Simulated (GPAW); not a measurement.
# Monolayer T-SnSe2: surface electronic structure, part 2 of 2

How far below the vacuum do the levels of monolayer T-SnSe2 lie, and where along the normal do they sit? Spin–orbit coupling is left out of the bands unless a step names it.

GPAW 26.7.0; DFT, PBEsol, PAW datasets of GPAW, plane waves, scalar-relativistic.

So far: Set-up; Relaxation.

**2. Relaxation (continued)**

Step by step:

```csv
step,energy less that of the first step (eV),largest force (eV/Å)
1,0.0000,0.5369
2,-0.0076,0.4814
3,-0.0237,0.2053
4,-0.0281,0.0206
```

The atoms that moved most (Å):

| atom | dx | dy | dz | length |
| --- | --- | --- | --- | --- |
| Se3 | 0.000 | 0.000 | -0.054 | 0.054 |
| Se1 | 0.000 | 0.000 | 0.054 | 0.054 |

The relaxed structure:

```xyz
3
Lattice="3.8110 0.0000 0.0000 -1.9055 3.3004 0.0000 0.0000 0.0000 18.0557" Properties=species:S:1:pos:R:3
Se    0.0000    2.2003   10.6100
Sn    0.0000    0.0000    9.0279
Se    1.9055    1.1001    7.4457
```

This step gave:

| Quantity | Value |
| --- | --- |
| free energy | -13.02 eV |
| Fermi energy | -1.902 eV |
| gap on the k-mesh | 0.7745 eV |
| ionisation potential, upper face | 6.021 eV |
| upper vacuum level less the lowest empty level (Kohn–Sham affinity) | 5.247 eV |
| ionisation potential, lower face | 6.021 eV |

The relaxation ends 9.4 meV an atom lower, with a reported largest force of 0.021 eV/Å.

**3. Bands by layer**

The main run: bands along the zone's path, the DOS and the planar potential.

File run.py:

```python
import json
import numpy as np
from ase import Atoms
from ase.parallel import paropen
from gpaw import GPAW, PW, FermiDirac, Mixer, MixerDif, setup_paths

setup_paths.insert(0, '.')
atoms = Atoms(['Se', 'Sn', 'Se'],
              cell=[[3.811, 0.0, 0.0], [-1.9055, 3.300423, 0.0], [0.0, 0.0, 18.055728]],
              scaled_positions=[[0.333333, 0.666667, 0.587624], [0.0, -0.0, 0.5], [0.666667, 0.333333, 0.412376]],
              pbc=(True, True, True))
params = dict(mode=PW(420),
              xc='PBEsol',
              kpts={'size': (12, 12, 1), 'gamma': True},
              occupations=FermiDirac(0.02),
              nbands=-8,
              maxiter=200,
              txt='gs.txt',
              mixer=Mixer(0.05, 8, 80))
atoms.calc = calc = GPAW(**params)
atoms.get_potential_energy()
ef = calc.get_fermi_level()
nk, ns = len(calc.get_ibz_k_points()), calc.get_number_of_spins()
out = dict(free=atoms.get_potential_energy(force_consistent=True), ef=ef, nel=calc.get_number_of_electrons(), cell=atoms.cell[:], frac=atoms.get_scaled_positions(wrap=False),
           eig=[[calc.get_eigenvalues(k, s) for k in range(nk)] for s in range(ns)], forces=atoms.get_forces(apply_constraint=False))
out['v'] = calc.get_electrostatic_potential().mean(axis=(0, 1))
out['site_potential'] = calc.get_atomic_electrostatic_potentials()
dos = calc.dos(shift_fermi_level=False)
e = ef + np.arange(-30, 12, 0.05)
out['e'], out['dos'] = e - ef, dos.raw_dos(e, width=0.12)
kpts = [[0.333333, 0.333333, 0.0], [0.316667, 0.316667, 0.0], [0.3, 0.3, 0.0], [0.283333, 0.283333, 0.0], ..., [0.35, 0.3, 0.0]]  # list cut here
bands = calc.fixed_density(kpts=kpts, symmetry='off', txt='bands.txt', convergence={'bands': -2})
out['band_e'] = [[bands.get_eigenvalues(k, s) for k in range(len(kpts))] for s in range(ns)]
bands.write('bands.gpw', mode='all')
with paropen('out.json', 'w') as f:
    json.dump(out, f, default=lambda a: a.tolist())
```

Run with:

```
gpaw-setup -f PBEsol Se > setup.log
gpaw-setup -f PBEsol Sn > setup.log
OMP_NUM_THREADS=1 mpirun -n 4 gpaw python run.py > run.log
```

Numbers of over 12 decimals in the logs are rounded to 6 here.

Log:

```text
__  _  _
 | _ |_)|_||  |
 |__||  | ||/\| - 26.7.0

units:  Angstrom and eV
cores:  4
OpenMP: True

Versions:

Paths:

Git-hashes:

OMP_NUM_THREADS: 1

Environment variables:
  GPAW_CPUPY:          False
  GPAW_DEBUG:          False
  GPAW_MPI_BACKEND:    cgpaw
  GPAW_MPI_OPTIONS:    None
  GPAW_NO_C_EXTENSION: False
  GPAW_NO_GPU_MPI:     False
  GPAW_TRACE:          False
  GPAW_USE_GPUS:       False

Input parameters:
  mode=PW(ecut=420.0),
  kpts=MonkhorstPack(size=(12, 12, 1), gamma=True),
  maxiter=200,
  mixer=Pulay(name='pulay', nmaxold=8, beta=0.05, weight=80, sigma=0.015, g_ss=None),
  nbands=-8,
  occupations=Occupations(name='fermi-dirac', width=0.02, fixmagmom=False),
  xc=XC(name='PBEsol')

Diagonalizing LCAO Hamiltonian
Converting LCAO to pw mode

         Se

       Sn
             Se

Atoms  # Å, Bohr magnetons
|   | symbol |         x |        y |         z |    initial magnetic moments |
|---|--------|-----------|----------|-----------|-----------------------------|
| 0 |     Se | -0.000002 | 2.200283 | 10.609979 | ( 0.0000,  0.0000,  0.0000) |
| 1 |     Sn |  0.000000 | 0.000000 |  9.027864 | ( 0.0000,  0.0000,  0.0000) |
| 2 |     Se |  1.905502 | 1.100140 |  7.445749 | ( 0.0000,  0.0000,  0.0000) |

Unit cell  # Å
| periodic |         x |        y |         z |   lengths |     angles |
|----------|-----------|----------|-----------|-----------|------------|
|      yes |  3.811000 | 0.000000 |  0.000000 |  3.811000 |  90.000000 |
|      yes | -1.905500 | 3.300423 |  0.000000 |  3.811000 |  90.000000 |
|      yes |  0.000000 | 0.000000 | 18.055728 | 18.055728 | 119.999999 |

Number of symmetries: 2
Symmetry operations  # r_c * U_cc + t_c -> r_c
|   | kind |            matrix            |
|---|------|------------------------------|
| 0 |  E   |  1, 0, 0,  0, 1, 0,  0, 0, 1 |
| 1 |  i   | -1, 0, 0,  0,-1, 0,  0, 0,-1 |

BZ-sampling:
  Number of BZ points: 144
  Number of IBZ points: 74

  Monkhorst-Pack size: [12, 12, 1]
  Monkhorst-Pack shift: [0.041667, 0.041667, 0.0]

K-points  # in reciprocal-cell coordinates
|     |                                coordinates |     weight |
|-----|--------------------------------------------|------------|
|   0 | ( -0.00000000,  -0.00000000,   0.00000000) | 0.00694444 |
|   1 | ( -0.00000000,   0.08333333,   0.00000000) | 0.01388889 |
|   2 | ( -0.00000000,   0.16666667,   0.00000000) | 0.01388889 |
|   3 | ( -0.00000000,   0.25000000,   0.00000000) | 0.01388889 |
|   4 | ( -0.00000000,   0.33333333,   0.00000000) | 0.01388889 |
|   5 | ( -0.00000000,   0.41666667,   0.00000000) | 0.01388889 |
|   6 | ( -0.00000000,   0.50000000,   0.00000000) | 0.00694444 |
|   7 | (  0.08333333,  -0.41666667,   0.00000000) | 0.01388889 |
|   8 | (  0.08333333,  -0.33333333,   0.00000000) | 0.01388889 |
|   9 | (  0.08333333,  -0.25000000,   0.00000000) | 0.01388889 |
| ... |                                            |            |
|  73 | (  0.50000000,   0.50000000,   0.00000000) | 0.00694444 |

Plane wave coefficients: 4479
Cutoff: 420.0 eV

Spin-components: 1 (collinear spins)
Bands:           21
Projectors:      16
Spin-degeneracy: 2
Datatype:        complex128

  Storage: CPU
  Wave functions: 110_122_656 bytes (27_530_664 per core)
  Projectors: 120_610_528 bytes (30_152_632 per core)

Parallelization:
  kpt:    4
  domain: 1
  band:   1

Density:
  Valence electrons: 26.0
  Components: 1
  Grid points: [20 20 90]
  Charge: 0.0  # |e|

Potential:
  Grid points: [20 20 90]

species:
  Se:
    name:    Selenium
    Z:       34.0
    valence: 6
    core:    28
    charge:  0.0  # [|e|]
    compensation charges:
      type: gauss
      rc: 0.27  # [Å]
      lmax: 2
    cutoffs:
      filter: 1.77  # [Å]
      core: 2.67  # [Å]
    projectors
    | kind |    occ | energy [eV] | rcut [Å] |
    |------|--------|-------------|----------|
    |   4s |  2.000 |     -17.281 |    0.847 |
    |   4p |  4.000 |      -6.511 |    1.005 |
    |    s |        |       9.930 |    0.847 |
    |    p |        |      20.700 |    1.005 |
    |    d |        |       0.000 |    0.847 |

    Using partial waves for Se as LCAO basis

  Sn:
    name:    Tin
    Z:       50.0
    valence: 14
    core:    36
    charge:  0.0  # [|e|]
    compensation charges:
      type: gauss
      rc: 0.38  # [Å]
      lmax: 2
    cutoffs:
      filter: 2.23  # [Å]
      core: 2.35  # [Å]
    projectors
    | kind |    occ | energy [eV] | rcut [Å] |
    |------|--------|-------------|----------|
    |   5s |  2.000 |     -10.584 |    1.201 |
    |   5p |  2.000 |      -3.711 |    1.270 |
    |   4d | 10.000 |     -25.798 |    1.185 |
    |    s |        |      16.628 |    1.201 |
    |    p |        |      23.501 |    1.270 |
    |    d |        |       1.413 |    1.185 |

    Using partial waves for Sn as LCAO basis

Reference energy: -300052.566556  # eV

eigensolver:
  PPCG
  Converge bands: occupied
  niter=2

density mixing:
  Pulay-Mixer
  Linear mixing parameters: 0.05
  Old densities: 8
  Fourier metric: weight=80, sigma=0.015

occupation numbers:
  Fermi-Dirac:
    width: 0.0200  # eV

poisson solver:
  ecut: 3360.0  # eV

xc functional:
  name: PBEsol with 2 nearest neighbor stencil

Initialization done in: 1.406 s

convergence criteria:
- Maximum [total energy] change in last 3 cyles: 0.0005 eV / valence electron
- Maximum integral of absolute [dens]ity change: 0.0001 electrons / valence electron
- Maximum integral of absolute [eigenst]ate change: 4e-08 eV^2 / valence electron
maximum number of iterations: 200

SCF iterations
|iter     |     time |      energy | eigst |  dens |
|---------|----------|-------------|-------|-------|
|iter:   1|       0s |  -13.270837 | +0.04 |       |
|iter:   2|       2s |  -13.224819 | -1.99 | -1.24 |
|iter:   3|       5s |  -13.055537 | -2.08 | -1.28 |
|iter:   4|       8s |  -13.046061 | -2.95 | -1.53 |
|iter:   5|      10s |  -13.035855 | -3.01 | -1.66 |
|iter:   6|      13s |  -13.034129c| -3.68 | -2.02 |
|iter:   7|      16s |  -13.033253c| -4.25 | -2.60 |
|iter:   8|      19s |  -13.033281c| -5.30 | -3.16 |
|iter:   9|      21s |  -13.033273c| -6.02 | -3.23 |
|iter:  10|      24s |  -13.033274c| -6.54 | -3.80 |
|iter:  11|      27s |  -13.033275c| -6.62 | -3.82 |
|iter:  12|      30s |  -13.033275c| -7.66c| -4.58c|

Converged in 12 steps
SCF loop duration: 32.921 s (2.743 s/step)
Energy contributions relative to reference atoms: (reference = -300052.566556)

Energy contributions:
  Kinetic:          21.717413
  Coulomb:         -20.234188
  Zero:             -0.123608
  External:          0.000000
  Xc:              -14.392893
  Entropy:          -0.000000
  Spinorbit:         0.000000
  ----------------------------
  Free energy:     -13.033275
  Extrapolated:    -13.033275

dipole moment: (-6.367149, -11.028227, 0.000145)  # |e|*Ang

Fermi level: -1.897
Eigenvalues  # (at kpt = [-0.000, -0.000, 0.000])
| band index |      eig [eV] | occ [0-2] |
|------------|---------------|-----------|
|          0 |       -23.351 |     2.000 |
|        ... |               |           |
|          5 |       -15.915 |     2.000 |
|          6 |       -14.531 |     2.000 |
|          7 |        -7.942 |     2.000 |
|          8 |        -3.453 |     2.000 |
|          9 |        -2.782 |     2.000 |
|         10 |        -2.782 |     2.000 |
|         11 |        -2.371 |     2.000 |
|         12 |        -2.371 |     2.000 |
|         13 |        -0.668 |     0.000 |
|         14 |         0.728 |     0.000 |
|         15 |         2.305 |     0.000 |
|         16 |         2.305 |     0.000 |
|         17 |         3.271 |     0.000 |
|         18 |         3.502 |     0.000 |
|         19 |         4.316 |     0.000 |
|         20 |         5.648 |     0.000 |

Gap: 0.777 eV
Transition (v -> c):
  (s=0, k=22, n=12, [0.17, -0.17, 0.00]) -> (s=0, k=67, n=13, [0.50, -0.00, 0.00])
Direct/indirect transitions are different
Direct gap: 1.114 eV
Transition at: (s=0, k=73, n=12, [0.50, 0.50, 0.00])

Forces  # eV/Ang
|        x |        y |        z |
|----------|----------|----------|
|  0.00000 | -0.00000 | -0.00244 |  # Se   0
|  0.00000 |  0.00000 |  0.00000 |  # Sn   1
| -0.00000 |  0.00000 |  0.00244 |  # Se   2

Force computation time: 0.199  # s
```

It took 63 s on 4 MPI ranks of Arm Neoverse V1, shared host; 4.2 min of CPU time.

This step gave:

```
free energy                                                         : -13.03 eV
Fermi energy                                                        : -1.897 eV
gap on the k-mesh                                                   : 0.7769 eV
ionisation potential, upper face                                    : 6.028 eV
upper vacuum level less the lowest empty level (Kohn–Sham affinity) : 5.252 eV
ionisation potential, lower face                                    : 6.028 eV
```

A(k,E), total over k along the path and E. Zero: valence-band maximum.

Ten even steps from '_' (0.0 eV⁻¹) to '@' (4.4 eV⁻¹), each cell a mean:
```
**==--....::==..::--::______..--**--__::--::----::::********
____..::------**++--==**####++--________________..::________
________________..==::________------------------::__________
____________________::--..::--..____________________________
________________________::__________________________________
__....::--------------______--------________________________
::::::..______________::----________--::____________----::::
______________________________________..----::::----________
____________________________________________....____________
________________..==**##%%##==--------------::::..__________
**==----::::++##**----##**##**==::----==------==++****====**
..----------------++%%======**##%%--__________________::::..
________..--..__--==__________::..==++--::..________________
______--..____++==______________--__..--==**######==--______
..----..::==++::__________________::..____________::------..
@@++==------________________________::::______________--++@@
__..--::________________________________----......::----::..
____________________________________________..::::..________
______________________......________________________________
____________::------::::....::------::______________________
________::--..________________________--::__________________
------::__________________________________::--------::------
```
Columns: k along the path (Å⁻¹) from 0 to 2.60; rows upwards: E (eV) from -7.29 to 5.37.

A(k,E), top over k along the path and E. Zero: valence-band maximum.

Ten even steps from '0' (0.00 eV⁻¹) to '9' (1.24 eV⁻¹), each cell a mean:
```
543102311210001242023333226665
001232254234443200000000120000
000000001310000223333223200000
000000000022022000000000000000
000000000000200000000000000000
011233333230002332000000000000
222100000002220000310000003332
000000000000000000012222230000
000000000000000000000011000000
000000001589995445454533100000
744333697448677523343445688557
144554433584446793000000000321
000024102400000215532100000000
000310053000000020134677743000
133023520000000002100000013331
954333000000000000220000000349
013200000000000000003311123220
000000000000000000000012210000
000000000001110000000000000000
000000122221112222100000000000
000012000000000000021000000000
111100000000000000000112111111
```
Columns: k along the path (Å⁻¹) from 0 to 2.60; rows upwards: E (eV) from -7.29 to 5.37.

A(k,E), middle over k along the path and E. Zero: valence-band maximum.

Ten even steps from '0' (0.00 eV⁻¹) to '9' (1.32 eV⁻¹), each cell a mean:
```
753112312320001463012222127777
001333365359997300000000010000
000000001210000222222111100000
000000000011011000000000000000
000000000000100000000000000000
001122222220002232000000000000
111000000002220000310000002221
000000000000000000012221220000
000000000000000000000011000000
000000000011110000000000000000
211100111013232101111111111112
010000111231112331000000000000
000001001200000101221100000000
000100032000000020012455532000
011023410000000002000000012110
643321000000000000110000000236
012100000000000000002210012110
000000000000000000000011100000
000000000011111000000000000000
000000234432222433300000000000
000134100000000000043100000000
554300000000000000000344444455
```
Columns: k along the path (Å⁻¹) from 0 to 2.60; rows upwards: E (eV) from -7.29 to 5.37.

Peaks of A(k,E) at the labelled points: for each region the eleven nearest the zero at most, each over 6 % of that point's highest, and the highest may be left out; weight and spread sum the levels within three half widths or 0.3 eV, so near peaks share levels. Peaks of the spectral function, the first 40 of 65 rows:

| point | weight on | E (eV) | A (1/eV) | weight near the peak | rms spread of levels (eV) |
| --- | --- | --- | --- | --- | --- |
| K | total | -7.19 | 6.364 | 1 | 0 |
| K | total | -3.73 | 12.82 | 2 | 0 |
| K | total | -3.35 | 6.567 | 1 | 0 |
| K | total | -0.87 | 12.64 | 2 | 0 |
| K | total | 1.87 | 6.375 | 1 | 0 |
| K | total | 5.29 | 12.29 | 2 | 0 |
| K | top | -7.19 | 0.761 | 0.12 | 0 |
| K | top | -3.73 | 3.287 | 0.511 | 0 |
| K | top | -3.35 | 2.138 | 0.328 | 0 |
| K | top | -0.87 | 4.331 | 0.685 | 0 |
| K | top | 1.87 | 2.085 | 0.327 | 0 |
| K | top | 5.29 | 3.128 | 0.509 | 0 |
| K | middle | -7.19 | 2.757 | 0.433 | 0 |
| K | middle | -3.73 | 3.226 | 0.507 | 0 |
| K | middle | -3.35 | 0.421 | 0.058 | 0 |
| K | middle | -0.87 | 1.35 | 0.213 | 0 |
| K | middle | 1.87 | 1.548 | 0.243 | 0 |
| K | middle | 5.29 | 3.982 | 0.648 | 0 |
| Γ | total | -5.63 | 6.294 | 1 | 0 |
| Γ | total | -1.15 | 6.43 | 1 | 0 |
| Γ | total | -0.47 | 12.82 | 2 | 0 |
| Γ | total | -0.07 | 12.79 | 2 | 0 |
| Γ | total | 1.63 | 6.221 | 1 | 0 |
| Γ | total | 3.03 | 6.337 | 1 | 0 |
| Γ | total | 4.61 | 12.75 | 2 | 0 |
| Γ | top | -5.63 | 1.594 | 0.253 | 0 |
| Γ | top | -1.15 | 2.019 | 0.314 | 0 |
| Γ | top | -0.47 | 4.007 | 0.624 | 0 |
| Γ | top | -0.07 | 4.552 | 0.713 | 0 |
| Γ | top | 1.63 | 1.367 | 0.219 | 0 |
| Γ | top | 3.03 | 1.428 | 0.225 | 0 |
| Γ | top | 4.61 | 2.086 | 0.327 | 0 |
| Γ | middle | -5.63 | 2.226 | 0.354 | 0 |
| Γ | middle | -1.15 | 0.683 | 0.106 | 0 |
| Γ | middle | -0.47 | 1.632 | 0.256 | 0 |
| Γ | middle | -0.07 | 0.872 | 0.134 | 0 |
| Γ | middle | 1.63 | 1.432 | 0.231 | 0 |
| Γ | middle | 3.03 | 1.056 | 0.166 | 0 |
| Γ | middle | 4.61 | 5.281 | 0.831 | 0 |
| M | total | -7.07 | 6.37 | 1 | 0 |

From the valence-band maximum. Planar mean, electrostatic potential against z:

| z (Å) | planar mean, electrostatic potential (eV) |
| --- | --- |
| 0.0 | 6.03 |
| 0.5 | 6.03 |
| 1.0 | 6.03 |
| 1.5 | 6.03 |
| 2.0 | 6.03 |
| 2.5 | 6.03 |
| 3.0 | 6.03 |
| 3.5 | 6.03 |
| 4.0 | 6.03 |
| 4.5 | 6.02 |
| 5.0 | 6.00 |
| 5.5 | 5.90 |
| 6.0 | 5.47 |
| 6.5 | 3.53 |
| 7.0 | -4.01 |
| 7.5 | -13.6 |
| 8.0 | -4.76 |
| 8.5 | -6.56 |
| 9.0 | -14.2 |
| 9.5 | -7.53 |
| 10.0 | -4.23 |
| 10.5 | -13.1 |
| 11.0 | -5.46 |
| 11.5 | 3.08 |
| 12.0 | 5.36 |
| 12.5 | 5.88 |
| 13.0 | 6.00 |
| 13.5 | 6.02 |
| 14.0 | 6.03 |
| 14.5 | 6.03 |
| 15.0 | 6.03 |
| 15.5 | 6.03 |
| 16.0 | 6.03 |
| 16.5 | 6.03 |
| 17.0 | 6.03 |
| 17.5 | 6.03 |

The DOS has structure finer than the step of the table below, so its rows give means over 1 eV, whole bins alone (the curve runs from -22.4 to 6.26 eV). Peaks (eV: height): -21.0: 41.1, -11.6: 5.45, -0.7: 5.66, 5.4: 5.85.

DOS against E, zero at the valence-band maximum; means over each step:

```csv
E (eV),DOS (states/eV/cell)
-21,10.00
-20,0
-19,0
-18,0
-17,0
-16,0
-15,0
-14,0.0873
-13,0.846
-12,2.81
-11,0.258
-10,0
-9,0
-8,6.0e-5
-7,1.12
-6,0.870
-5,0.0657
-4,1.45
-3,1.73
-2,1.98
-1,3.30
0,1.48
1,0.539
2,1.45
3,0.0682
4,1.14
5,2.99
```

Electrostatic potential energy averaged over the atom's compensation charge by atom:

| atom | electrostatic potential energy averaged over the atom's compensation charge (eV) |
| --- | --- |
| Se1 | -183 |
| Sn2 | -106 |
| Se3 | -183 |

States with weight above 0.08 nearest the zero at K of the zone, within the window kept, -7.2 to 5.4 eV (levels that the program groups as degenerate share a row):

```
E (eV)  weight, total  weight, top  weight, middle
 -7.20           1.00         0.12            0.43
 -3.74           2.00         0.51            0.51
 -3.36           1.00         0.33            0.06
 -0.87           2.00         0.69            0.21
  1.86           1.00         0.33            0.24
  5.28           2.00         0.51            0.65
```

States with weight above 0.08 nearest the zero at Γ of the zone, within the window kept, -7.2 to 5.4 eV (levels that the program groups as degenerate share a row):

```csv
E (eV),"weight, total","weight, top","weight, middle"
-5.64,1.00,0.25,0.35
-1.15,1.00,0.31,0.11
-0.48,2.00,0.62,0.26
-0.07,2.00,0.71,0.13
1.63,1.00,0.22,0.23
3.03,1.00,0.23,0.17
4.61,2.00,0.33,0.83
```

States with weight above 0.08 nearest the zero at M of the zone, within the window kept, -7.2 to 5.4 eV (levels that the program groups as degenerate share a row):

```
E (eV)  weight, total  weight, top  weight, middle
 -7.07           1.00         0.16            0.39
 -4.50           1.00         0.28            0.18
 -2.35           1.00         0.30            0.21
 -2.28           1.00         0.25            0.22
 -0.73           1.00         0.32            0.13
 -0.34           1.00         0.39            0.02
  0.78           1.00         0.26            0.27
  4.04           1.00         0.26            0.14
  5.40           1.00         0.31            0.20
```

The largest force component on a free atom is 0.002 eV/Å, so the atoms are at rest for these settings too.

**4. Outcome**

```yaml
ionisation_potential: 6.03 eV
electron_affinity_kohn_sham: 5.25 eV
```

**Reading.** The valence top of monolayer T-SnSe2 lies 6.03 eV below the vacuum and the lowest empty level 5.25 eV. The gap on the path is indirect, from a point between Γ and M to M. The in-plane lattice is the parent's, not this functional's own, and band edges are sensitive to such strain. Spin–orbit coupling is left out, which matters for the heavy atoms here. The affinity uses the Kohn–Sham gap, which is too small, so the true affinity is lower and the true ionisation potential usually higher.

[Logs are printed without paths, hosts, clocks, repeated set-up lines and the standing remarks that a program may print on its own settings, such as how far it seeks lower states.]

[Hosts, paths, dates, database ids (printed as entryN), source tags and the programs' standing remarks are cut or masked in the printed files.]

[Maps of the electrostatic potential energy from the unnamed code leave out the sawtooth potential of an applied field or a dipole correction, so their vacuum need not be flat; work functions include it.]
